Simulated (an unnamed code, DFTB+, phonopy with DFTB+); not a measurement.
# SrBi3 (Pm-3m): a ladder of cost for phonons

What does a cheap method lose on the vibrations of SrBi3 (Pm-3m)?

Main program and level: unnamed code; DFT LDA, scalar-relativistic, plane waves, PAW (first level).

## 1. Starting point

It takes space group Pm-3m (No. 221, cubic). The conventional cell has a = 5.052 Å, b = 5.052 Å, c = 5.052 Å, α = 90.00°, β = 90.00°, γ = 90.00°. Nearest to Sr lie 12 Bi at 3.57 Å. Nearest to Bi lie 8 Bi at 3.57 Å and 4 Sr at 3.57 Å. Farther neighbours are not listed.

Structure file:

```cif
data_structure
_symmetry_space_group_name_H-M 'Pm-3m'
_symmetry_Int_Tables_number 221
_cell_length_a 5.0522
_cell_length_b 5.0522
_cell_length_c 5.0522
_cell_angle_alpha 90.000
_cell_angle_beta 90.000
_cell_angle_gamma 90.000
_cell_volume 128.96
loop_
_atom_site_label
_atom_site_type_symbol
_atom_site_symmetry_multiplicity
_atom_site_Wyckoff_symbol
_atom_site_fract_x
_atom_site_fract_y
_atom_site_fract_z
_atom_site_occupancy
Sr1 Sr 1 a 0.00000 0.00000 0.00000 1
Bi1 Bi 3 c 0.50000 0.50000 0.00000 1
```

## 2. A first look

A cheap run with smearing and empty bands tells whether the crystal has a gap, which sets the smearing width and the k meshes later on.

input.yaml

```yaml
crystal:
  lattice:
    - [5.05221907, 0.0, 0.0]
    - [0.0, 5.05221907, 0.0]
    - [0.0, 0.0, 5.05221907]
  atoms:
    - { symbol: Sr, position: [0.0, 0.0, 0.0] }
    - { symbol: Bi, position: [0.5, 0.5, 0.0] }
    - { symbol: Bi, position: [0.5, 0.0, 0.5] }
    - { symbol: Bi, position: [0.0, 0.5, 0.5] }
kpoints:
  mp_grid: { grid: [4, 4, 4] }
hamiltonian:
  xc: lda
scf:
  occupations: { method: gaussian, width: 0.1 }
output:
  forces: true
  stress: true
  eigenvalues: true
```

Run with:

```bash
$ dft run input.yaml --threads 2 --pin off --max-ram 5120MiB --backend cpu --events-out ev --progress --plain --runs-dir out
```

Numbers of over 12 decimals in the logs are rounded to 6 here.

The log of the run:

```text
Engine: dft, x86_64-unknown-linux-gnu
Pseudopotentials: kind: paw
Pseudopotential: Sr, paw, valence charge 10, recommended cutoff 420 eV (normal), Sr.paw
Pseudopotential: Bi, paw, valence charge 15, recommended cutoff 420 eV (normal), Bi.paw
Functional definition: SPW92
  exchange = slater_x
  correlation = pw_c
Crystal: 4 atoms, lattice volume = 128.957 Å³
Basis set: ecut = 420 eV, 2517 PW (Γ)
Bands: 33, of which v1, the nominal top of the filled ones, is band 28 counted from 1 (27 counted from 0)
Symmetry: 48 space group operations
Space group: Pm-3m (ITA 221), of the structure as read, at distance tolerance 5.1e-5 Å
k-points: 10 of 64
Non-local potential: Sr, projectors of the file, l = 0: 3, l = 1: 2, l = 2: 2
Non-local potential: Bi, projectors of the file, l = 0: 2, l = 1: 2, l = 2: 2, l = 3: 2
PAW form: soft (Blöchl's): semilocal exchange-correlation on the pseudo side does not see the compensation charge
[...]
Σ components = -39704.025502   (vs F -39704.025502, Δ=0.00e0)
--- Forces (eV/Å), atoms counted from 1 ---
  atom   1  Sr     0.00000000    -0.00000000    -0.00000000
  atom   2  Bi     0.00000000    -0.00000000     0.00000000
  atom   3  Bi     0.00000000    -0.00000000    -0.00000000
  atom   4  Bi     0.00000000     0.00000000    -0.00000000
  max |Σ_I F_I| component: 1.89e-28 eV/Å
--- Stress (GPa, compression-positive) ---
       -3.327734      -0.000000       0.000000
       -0.000000      -3.327734       0.000000
        0.000000       0.000000      -3.327734
  P = ⅓ Tr σ = -3.3277 GPa (-33.277 kbar)
--- Band table (eV; the first three rows and the last of 10) ---
  k-point 0: bands = [... 24 lower, 7.0532, 10.7999, 10.7999, 10.7999, 11.8387, 12.4548, 12.4548, 13.1188, ... 1 higher]
  k-point 1: bands = [... 24 lower, 7.5621, 9.4544, 10.0139, 10.0139, 11.2680, 12.5423, 12.5423, 13.0049, ... 1 higher]
  k-point 2: bands = [... 24 lower, 8.4237, 8.7537, 9.4072, 9.4072, 9.8512, 12.0779, 12.0779, 13.3292, ... 1 higher]
  k-point 9: bands = [... 24 lower, 6.7843, 6.7843, 11.7226, 13.6638, 13.6638, 13.6638, 13.7112, 13.7112, ... 1 higher]
[key lines of the parts left out:]
SCF converged after 6 iterations
Free energy (F): -39704.025502 eV
Fermi energy:    10.312959 eV
```

Run time: 1.1 s. Hardware: 2 threads of Intel Xeon Platinum 8488C (Sapphire Rapids), shared host; peak memory 0.42 GiB; 1.9 s of CPU time.

Worked out from the results:

```yaml
pressure: -3.328 GPa
volume_per_atom: 32.24 Å³
gap_on_the_k_mesh: 0 eV
```

No gap opens on this mesh, so smearing is kept; the start stands at -3.3 GPa.

## 3. Relaxing the cell and atoms

Harmonic phonons need atoms free of forces, and the cell at zero pressure is wanted, so the reference level first brings cell and atoms to rest.

Edit input.yaml of step 2 so:

```diff
@@ -11,3 +11,3 @@
 kpoints:
-  mp_grid: { grid: [4, 4, 4] }
+  mp_grid: { grid: [8, 8, 8] }
 hamiltonian:
@@ -20 +20,10 @@
   eigenvalues: true
+  write_density: true
+  write_potential: true
+  elf: true
+  volumetric_format: npy
+relax:
+  adjacent_minimum: "off"
+  f_tol: 0.005
+  max_steps: 80
+  cell: { stress_tol: 0.05 }
```

The log of the run:

```text
[...]
Crystal: 4 atoms, lattice volume = 128.957 Å³
Basis set: ecut = 420 eV, 2517 PW (Γ)
Bands: 33, of which v1, the nominal top of the filled ones, is band 28 counted from 1 (27 counted from 0)
Symmetry: 48 space group operations
[...]
k-points: 35 of 512
[...]
SCF iter   1: F=—  HF=-39703.892687 eV  |F-HF|=—  |Δ(HF+E_count)|=         —  Δρ=3.70e-3  dr2=1.43e-2  ethr=1.77e-3  ⟨swp⟩=8.3  Hψ=5951  notcnv=0
[...]
SCF iter   7: F=-39703.889341 eV  HF=-39703.889341 eV  |F-HF|=2.09e-9  |Δ(HF+E_count)|=   2.64e-8  Δρ=2.35e-6  dr2=9.53e-9  ethr=1.82e-10  ⟨swp⟩=13.4  Hψ=8869  notcnv=0
SCF 1 converged in 7 iterations: F = -39703.889341 eV  dr2 = 9.53e-9
[...]
relax step   1: F+E_penalty+E_count = -39703.88934103 eV  Δ(F+E_penalty+E_count) = +0.000e0 eV  max|allowed force component| = 4.535e-28 eV/Å  Δτ_max = 0.0000 Å  P = -3.114 GPa  Ω = 128.957 Å³  (7 SCF iters, dr2 threshold 1.00e-7 eV, accepted)
[...]
relax step   2: F+E_penalty+E_count = -39703.97694788 eV  Δ(F+E_penalty+E_count) = -8.761e-2 eV  max|allowed force component| = 2.667e-29 eV/Å  Δτ_max = 0.0000 Å  P = +0.824 GPa  Ω = 118.346 Å³  energy of the carried Pulay correction = +1.281e-3 eV  (6 SCF iters, dr2 threshold 4.00e-7 eV, accepted)
[...]
relax step   4: F+E_penalty+E_count = -39703.98136935 eV  Δ(F+E_penalty+E_count) = -1.043e-4 eV  max|allowed force component| = 8.720e-29 eV/Å  Δτ_max = 0.0000 Å  P = -0.003 GPa  Ω = 120.187 Å³  energy of the carried Pulay correction = +1.051e-3 eV  (4 SCF iters, dr2 threshold 2.59e-8 eV, accepted)
[...]
relax step   5: F+E_penalty+E_count = -39703.98025678 eV  Δ(F+E_penalty+E_count) = +1.113e-3 eV  max|allowed force component| = 4.309e-29 eV/Å  Δτ_max = 0.0000 Å  P = -0.002 GPa  Ω = 120.187 Å³  stress off target by 1.62e-3 GPa  SCF on the basis re-selected at this cell (its energy is not comparable with the rows above)  (5 SCF iters)
basis re-selected at this cell: Δ(F+E_penalty+E_count) = +1.113e-3 eV, ΔP = +0.001 GPa vs the last step (what re-selecting the basis moved, of the pressure what is left beyond the Pulay correction that the steps carried, after the strain that the cell walked since its last selection, with what the two solves' SCF thresholds leave and, on support functions, any second-order correction that the steps lacked; it is no m [...]
SCF converged after 5 iterations
Free energy (F): -39703.980257 eV
[...]
Internal energy: -39703.966377 eV  (E = F + TS)
E sigma→0 (E₀):  -39703.973317 eV
Entropy (-TS):   -0.013880 eV (-3.470 meV/atom)
Fermi energy:    11.377093 eV
[...]
--- Stress (GPa, compression-positive) ---
       -0.001624       0.000000       0.000000
        0.000000      -0.001624      -0.000000
        0.000000      -0.000000      -0.001624
  P = ⅓ Tr σ = -0.0016 GPa (-0.016 kbar)
--- Band table (eV; the first three rows and the last of 35) ---
  k-point 0: bands = [... 24 lower, 7.8490, 11.8714, 11.8714, 11.8714, 12.9687, 13.5257, 13.5257, 14.1709, ... 1 higher]
  k-point 1: bands = [... 24 lower, 8.0193, 11.2239, 11.5605, 11.5605, 13.1744, 13.4785, 14.1245, 14.1789, ... 1 higher]
  k-point 2: bands = [... 24 lower, 8.4745, 10.3771, 11.0142, 11.0142, 12.4585, 13.7559, 13.7559, 14.1910, ... 1 higher]
  k-point 34: bands = [... 24 lower, 7.6016, 7.6016, 12.8994, 15.0322, 15.0322, 15.0322, 15.0537, 15.0537, ... 1 higher]
--- Relaxed structure (4 steps of the walk, 4 accepted, 1 SCFs on fresh bases) ---
  F+E_penalty+E_count = -39703.98025678 eV   max|allowed force component| = 4.309e-29 eV/Å   (the final SCF, on the basis selected at the relaxed cell)
  cell:  # Å, volume = 120.1867 Å³
    - [4.934981, 0, 0]
    - [0, 4.934981, 0.0]
    - [0, 0.0, 4.934981]
  atoms:
    - { symbol: Sr, position: [0, 0, 0] }
    - { symbol: Bi, position: [0.5, 0.5, 0] }
    - { symbol: Bi, position: [0.5, 0, 0.5] }
    - { symbol: Bi, position: [0, 0.5, 0.5] }
```

It took 17 s on 2 threads; peak memory 0.51 GiB; 33 s of CPU time.

Relaxation path:

```
step  energy less that of the first step (eV)  largest force component (eV/Å)  pressure (GPa)  volume (Å³)
   1                                   0.0000                          0.0000           -3.11       128.96
   2                                  -0.0876                          0.0000            0.82       118.35
   3                                  -0.0919                          0.0000           -0.10       120.42
   4                                  -0.0920                          0.0000            0.00       120.19
  5*                                  -0.0909                          0.0000            0.00       120.19
```

Relaxation steps marked * repeat the geometry before them on a plane-wave basis chosen anew for their cell, so energy and pressure can jump there.

The run keeps the 48 symmetry operations that it works with, so distortions that break them were not tested.

```
conventional cell, symmetrised  before  after  change
                         a (Å)   5.052  4.935  -2.3 %
                         b (Å)   5.052  4.935  -2.3 %
                         c (Å)   5.052  4.935  -2.3 %
              volume (Å³/atom)   32.24  30.05  -6.8 %
```

The relaxed structure:

```xyz
4
Lattice="4.9350 0.0000 0.0000 0.0000 4.9350 0.0000 0.0000 0.0000 4.9350" Properties=species:S:1:pos:R:3 pbc="T T T"
Sr    0.0000    0.0000    0.0000
Bi    2.4675    2.4675    0.0000
Bi    2.4675    0.0000    2.4675
Bi    0.0000    2.4675    2.4675
```

Numbers from this step:

* pressure: -0.001624 GPa
* volume per atom: 30.05 Å³

## 4. Tight relaxation

Linear response wants forces and stress near zero, so the relaxation is tightened. Mesh or smearing change with it, which can move the cell a little.

input.yaml

```yaml
crystal:
  lattice:
    - [4.9349809323, 0.0, 0.0]
    - [0.0, 4.9349809323, 0.0]
    - [0.0, 0.0, 4.9349809323]
  atoms:
    - { symbol: Sr, position: [0.0, 0.0, 0.0] }
    - { symbol: Bi, position: [0.5, 0.5, 0.0] }
    - { symbol: Bi, position: [0.5, 0.0, 0.5] }
    - { symbol: Bi, position: [0.0, 0.5, 0.5] }
kpoints:
  mp_grid: { grid: [8, 8, 8] }
hamiltonian:
  xc: lda
scf:
  occupations: { method: methfessel_paxton, width: 0.15 }
output:
  forces: true
  stress: true
  eigenvalues: true
relax:
  adjacent_minimum: "off"
  f_tol: 0.001
  max_steps: 60
  cell: { stress_tol: 0.01 }
```

The log of the run:

```text
[...]
Crystal: 4 atoms, lattice volume = 120.187 Å³
Basis set: ecut = 420 eV, 2373 PW (Γ)
Bands: 33, of which v1, the nominal top of the filled ones, is band 28 counted from 1 (27 counted from 0)
Symmetry: 48 space group operations
[...]
k-points: 35 of 512
[...]
SCF iter   1: F=—  HF=-39703.978963 eV  |F-HF|=—  |Δ(HF+E_count)|=         —  Δρ=4.13e-3  dr2=1.99e-2  ethr=1.77e-3  ⟨swp⟩=8.3  Hψ=5937  notcnv=0
[...]
SCF iter   7: F=-39703.973859 eV  HF=-39703.973859 eV  |F-HF|=3.68e-9  |Δ(HF+E_count)|=   3.52e-9  S|Δr|=    0.00e0  Δρ=2.82e-6  dr2=1.38e-8  ethr=1.82e-10  ⟨swp⟩=8.6  Hψ=5531  notcnv=0
SCF 1 converged in 7 iterations: F = -39703.973859 eV  dr2 = 1.38e-8
[...]
relax step   1: F+E_penalty+E_count = -39703.97385930 eV  Δ(F+E_penalty+E_count) = +0.000e0 eV  max|allowed force component| = 1.033e-28 eV/Å  Δτ_max = 0.0000 Å  P = -0.008 GPa  Ω = 120.187 Å³  (7 SCF iters, dr2 threshold 1.00e-7 eV, accepted)
[...]
eigensolver tolerance schedule: the retry pair's looser diagonalisation over-reported the residual by 8868.29 of it (diagonalisation noise at 2.09 of the residual, at the tolerance the schedule requests for it); recorded, not acted on — ethr = c·dr2/N_el stays at c = 1.0e-1
[...]
SCF 2 converged in 6 iterations: F = -39703.973859 eV  dr2 = 4.42e-13
[...]
relax step   2: F+E_penalty+E_count = -39703.97385931 eV  Δ(F+E_penalty+E_count) = -5.370e-9 eV  max|allowed force component| = 8.932e-29 eV/Å  Δτ_max = 0.0000 Å  P = -0.008 GPa  Ω = 120.187 Å³  stress off target by 8.11e-3 GPa  SCF on the basis re-selected at this cell (its energy is not comparable with the rows above)  (6 SCF iters)
basis re-selected at this cell: Δ(F+E_penalty+E_count) = -5.370e-9 eV, ΔP = -0.000 GPa vs the last step (what re-selecting the basis moved, of the pressure what is left beyond the Pulay correction that the steps carried, after the strain that the cell walked since its last selection, with what the two solves' SCF thresholds leave and, on support functions, any second-order correction that the steps lacked; it is no m [...]
SCF converged after 6 iterations
Stability not checked: this state was not tested for a lower state beside it, because cold or Methfessel-Paxton smearing, or corrected tetrahedra, fill the levels in a way that the test cannot read (fill_not_monotonic; see scf.lower_state_search)
Free energy (F): -39703.973859 eV
[...]
Internal energy: -39703.971604 eV  (E = F + TS)
E sigma→0 (E₀):  -39703.973296 eV
Entropy (-TS):   -0.002255 eV (-0.564 meV/atom)
Fermi energy:    11.377963 eV
[...]
--- Stress (GPa, compression-positive) ---
       -0.008106      -0.000000       0.000000
        0.000000      -0.008106       0.000000
        0.000000       0.000000      -0.008106
  P = ⅓ Tr σ = -0.0081 GPa (-0.081 kbar)
--- Band table (eV; the first three rows and the last of 35) ---
  k-point 0: bands = [... 24 lower, 7.8487, 11.8715, 11.8715, 11.8715, 12.9687, 13.5263, 13.5263, 14.1715, ... 1 higher]
  k-point 1: bands = [... 24 lower, 8.0190, 11.2241, 11.5607, 11.5607, 13.1745, 13.4786, 14.1243, 14.1785, ... 1 higher]
  k-point 2: bands = [... 24 lower, 8.4743, 10.3774, 11.0143, 11.0143, 12.4581, 13.7554, 13.7554, 14.1908, ... 1 higher]
  k-point 34: bands = [... 24 lower, 7.6017, 7.6017, 12.8999, 15.0323, 15.0323, 15.0323, 15.0528, 15.0528, ... 1 higher]
--- Relaxed structure (1 steps of the walk, 1 accepted, 1 SCFs on fresh bases) ---
[...]
cell:  # Å, volume = 120.1867 Å³
    - [4.9349809323, 0.0, 0.0]
    - [0.0, 4.9349809323, 0.0]
    - [0.0, 0.0, 4.9349809323]
  atoms:
    - { symbol: Sr, position: [0.0, 0.0, 0.0] }
    - { symbol: Bi, position: [0.5, 0.5, 0.0] }
    - { symbol: Bi, position: [0.5, 0.0, 0.5] }
    - { symbol: Bi, position: [0.0, 0.5, 0.5] }
```

Run time: 6.2 s. Hardware: 2 threads; peak memory 0.51 GiB.

Little changed from the start: no atom moved by 0.005 Å and no cell edge by 0.1 %.

Numbers from this step:

```
pressure : -0.008106 GPa
```

The pressure is down to 0.008 GPa, small enough for phonons.

(Part 1 of 3 ends here.)

[Host names and launcher messages were left out of these logs when they were recorded.]

[Logs are printed without paths, hosts, clocks, repeated set-up lines and the standing remarks that a program may print on its own settings, such as how far it seeks lower states.]

[Hosts, paths, dates, database ids (printed as entryN), source tags and the programs' standing remarks are cut or masked in the printed files.]
